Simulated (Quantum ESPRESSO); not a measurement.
## Na (Sodium): heat capacity C_V against temperature, fitted and tested on a withheld row

System: Na (Sodium), 1 Na in the cell, space group Im-3m. Cell as run: a = 3.511, b = 3.511, c = 3.511 Å, angles 109.5, 109.5, 109.5°, 1 atoms. From the study “Na (Sodium): from the cell to the phonon bands”.

Method: DFT LDA, scalar-relativistic, plane waves, PseudoDojo norm-conserving pseudopotentials (Quantum ESPRESSO 7.5). Settings shared by all rows: cutoff 88 Ry, 12×12×12 k-mesh, Marzari-Vanderbilt occupations, smearing width 0.02 Ry, 4×4×4 q-mesh, acoustic sum rule “simple”, DOS mesh 16×16×16. These are harmonic frequencies at zero temperature: anharmonic shifts and linewidths and thermal expansion are left out.

Harmonic thermodynamic functions per atom, summed over the density of states scaled to three modes an atom; melting is ignored.

Computed values, one withheld:

```tsv
temperature (K)	heat capacity C_V (J/mol-atom/K)
0	0.00
50	14.64
100	21.45
200	?
300	24.51
400	24.70
500	24.79
600	24.83
700	24.86
800	24.88
900	24.90
1000	24.90
```

**Question.** Choose a law, fit it, and give the withheld heat capacity C_V (temperature = 200 K).

**Law.** At high temperature the harmonic heat capacity approaches 3R as C_V = 3R (1 − Θ²/20T² + b/T⁴), a parabola in 1/T², with Θ the second-moment Debye temperature. Only rows above 0.85 × 3R are used. In symbols, C_V = c0 + c1 w + c2 w², w = 10⁴/T², with heat capacity C_V in J/mol-atom/K.

**Fit.** Least squares on 9 rows gives c0 = 24.9424, c1 = -3.9294 and c2 = 0.43699.

```tsv
temperature (K)	w	computed	fit	computed − fit
100	1	21.45	21.450	0.000
300	0.11111	24.51	24.511	-0.001
400	0.0625	24.70	24.699	0.001
500	0.04	24.79	24.786	0.004
600	0.027778	24.83	24.834	-0.004
700	0.020408	24.86	24.862	-0.002
800	0.015625	24.88	24.881	-0.001
900	0.012346	24.90	24.894	0.006
1000	0.01	24.90	24.903	-0.003
```

The intercept, 24.94, stands against 3R = 24.94 J/(mol K). From the linear term, Θ = √(−20 × 10⁴ c1 / c0) = 178 K.

**Prediction.** At temperature = 200 K, w = 0.25, so the law predicts 23.987 J/mol-atom/K. The computed value is 23.99 J/mol-atom/K, within one unit of its last digit of the prediction. The row lies between fitted rows, so this is an interpolation. The miss is of the size of the rounding of the printed values.

Measured cost of this study's runs, whether or not they are used above (LDA, Na, 1 atom, k-mesh 12×12×12, cutoff 88 Ry), on shared hosts:

| program | run | q-mesh | hardware | wall time |
| --- | --- | --- | --- | --- |
| Quantum ESPRESSO's pw.x | SCF | – | 4 MPI ranks of Intel Xeon at 2.70GHz | 6.9 s |
| Quantum ESPRESSO's ph.x | phonons by linear response | 4×4×4 | 4 MPI ranks of Intel Xeon at 2.70GHz | 23 min |
| Quantum ESPRESSO's matdyn.x | phonon density of states | 4×4×4 | 1 thread of Intel Xeon at 2.70GHz | 2.3 s |

Each time is that of one step. Some steps read the files of earlier runs, which need not all be listed here.

[Host names and launcher messages were left out of these logs when they were recorded.]

[Logs are printed without paths, hosts, clocks, repeated set-up lines and the standing remarks that a program may print on its own settings, such as how far it seeks lower states.]

[Hosts, paths, dates, database ids (printed as entryN), source tags and the programs' standing remarks are cut or masked in the printed files.]
